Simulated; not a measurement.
## BaS (Fm-3m): vibrational entropy S against temperature, fitted and tested on a withheld row

System: BaS (Fm-3m), 1 Ba and 1 S in the cell. Cell as run: a = 4.435, b = 4.435, c = 4.435 Å, angles 60.0, 60.0, 60.0°, 2 atoms. From the study “BaS (Fm-3m): phonons and vibrational spectra”.

Method: DFT LDA, scalar-relativistic, plane waves, PAW; PAW set soft_1. Settings shared by all rows: cutoff 420 eV, 8×8×8 k-mesh, 4×4×4 q-mesh, fixed occupations, PAW set soft 1. Without the field, the optical modes at Γ form one degenerate level at 151 cm⁻¹. With the macroscopic field of the longitudinal modes the top of the zone-centre spectrum lies at 254 cm⁻¹, against 151 cm⁻¹ without it. Spin-orbit coupling is left out, which can matter for the heavy elements here. These are harmonic frequencies at zero temperature: anharmonic shifts, linewidths and thermal expansion are left out.

Harmonic thermodynamic functions per atom, from the density of states. Interpolated from a 4×4×4 q mesh.

The table, with one value held back:

```csv
temperature (K),vibrational entropy S (J/mol-atom/K)
0,0.00
50,5.20
100,15.01
200,29.51
300,39.03
400,46.00
500,?
600,55.96
700,59.77
800,63.08
900,66.00
1000,68.62
```

**Question.** What vibrational entropy S should the row at temperature = 500 K hold? Fit a suitable law to the other rows.

**Law.** At high temperature the harmonic entropy is S = 3R [ln(T/θ₀) + 1] + b/T², with kθ₀ the geometric mean of ħω, so S − 3R ln T is a straight line in 1/T² (3R = 24.943 J/(mol K), T in K). Only rows from 300 K up are used. In symbols, S − 3R ln T = c0 + c1 (10⁴/T²), with vibrational entropy S in J/mol-atom/K.

**Fit.** Least squares on 7 rows: the means are 0.0371096 for 10⁴/T² and -103.563 for S − 3R ln T; the sums about the means are Sxx = 0.00829651 and Sxy = 0.0363268. So c1 = Sxy/Sxx = 4.3786 and c0 = -103.563 − c1 × 0.0371096 = -103.726.

```csv
temperature (K),10⁴/T²,S − 3R ln T,computed,fit,computed − fit
300,0.11111,-103.2417,39.03,39.032,-0.002
400,0.0625,-103.4475,46.00,45.995,0.005
600,0.027778,-103.6012,55.96,55.957,0.003
700,0.020408,-103.6362,59.77,59.770,0.000
800,0.015625,-103.6569,63.08,63.079,0.001
900,0.012346,-103.6749,66.00,66.003,-0.003
1000,0.01,-103.6829,68.62,68.621,-0.001
```

The intercept is 3R (1 − ln θ₀), so θ₀ = exp(1 − c0/3R) = 174 K, or 121 cm⁻¹.

**Prediction.** At temperature = 500 K, 10⁴/T² = 0.04, the fit gives S − 3R ln T = -103.5509, so the law predicts 51.463 J/mol-atom/K. The computed value is 51.46 J/mol-atom/K, within one unit of its last digit of the prediction. The row lies between fitted rows, so this is an interpolation.

The run (DFPT phonons, LDA, BaS, 2 atoms, k-mesh 8×8×8, cutoff 420 eV, q-mesh 4×4×4) took 49 s on 4 threads of AMD EPYC 9R14 (Zen 4), shared host.

[Logs are printed without paths, hosts, clocks, repeated set-up lines and the standing remarks that a program may print on its own settings, such as how far it seeks lower states.]

[Hosts, paths, dates, database ids (printed as entryN), source tags and the programs' standing remarks are cut or masked in the printed files.]
